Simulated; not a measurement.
Computed results, one entry a study.

## ZrC (Fm-3m): thermal expansion under pressure

The structure is cubic, space group Fm-3m (No. 225). Conventional cell: a = 4.695 Å, b = 4.695 Å, c = 4.695 Å, α = 90.00°, β = 90.00°, γ = 90.00°. Zr has 6 C at 2.35 Å nearest. Nearest to C lie 6 Zr at 2.35 Å. Farther neighbours are not listed.

| Quantity | Value |
| --- | --- |
| method | DFT PBE, scalar-relativistic, plane waves, PAW |
| program | unnamed code |
| settings of one run | cutoff 487.2 eV, 16×16×16 k-mesh, Methfessel-Paxton occupations, smearing width 0.2 eV, highest temperature 1200 K, 4×4×4 q-mesh |
| cost | 7 runs, 52 min in all on 4 threads of Arm Neoverse V1, shared host (the runs of this entry) |
| notes | The database entry behind the starting cell differs from later determinations by our own check (an axis about 0.7 % long against later determinations). The program’s warnings: thermal expansion settings. |
| settings of these figures | PBE, 487.2 eV, k 16×16×16, q 4×4×4, 2 GPa |
| volume expansion coefficient at 298 K | 17.94 1e-6/K |
| C_P at 298 K | 19.21 J/mol-atom/K |
| entropy at 298 K | 17.19 J/mol-atom/K |
| isothermal bulk modulus at 298 K | 221.7 GPa |
| Grüneisen parameter at 298 K | 1.641 |
| volume at 298 K | 13.05 Å³/atom |
| principal linear expansion coefficients at 298 K | 5.979, 5.979, 5.979 1e-6/K |

Near room temperature and at 2 GPa ZrC expands by 17.9 × 10⁻⁶/K in volume by PBE, with C_P = 19.2 J/(mol K) per mole of atoms and B_T = 222 GPa. C_P at room temperature is 77 % of the classical 3R an atom, so the stiffest modes are still partly frozen out. In this metal the study includes the electrons' free energy, which adds a term that grows with temperature, so the heat capacities need not level off at 3R.

[Hosts, paths, dates, database ids (printed as entryN), source tags and the programs' standing remarks are cut or masked in the printed files.]

[A step with changed settings may run another functional than the one named; its input shows which.]
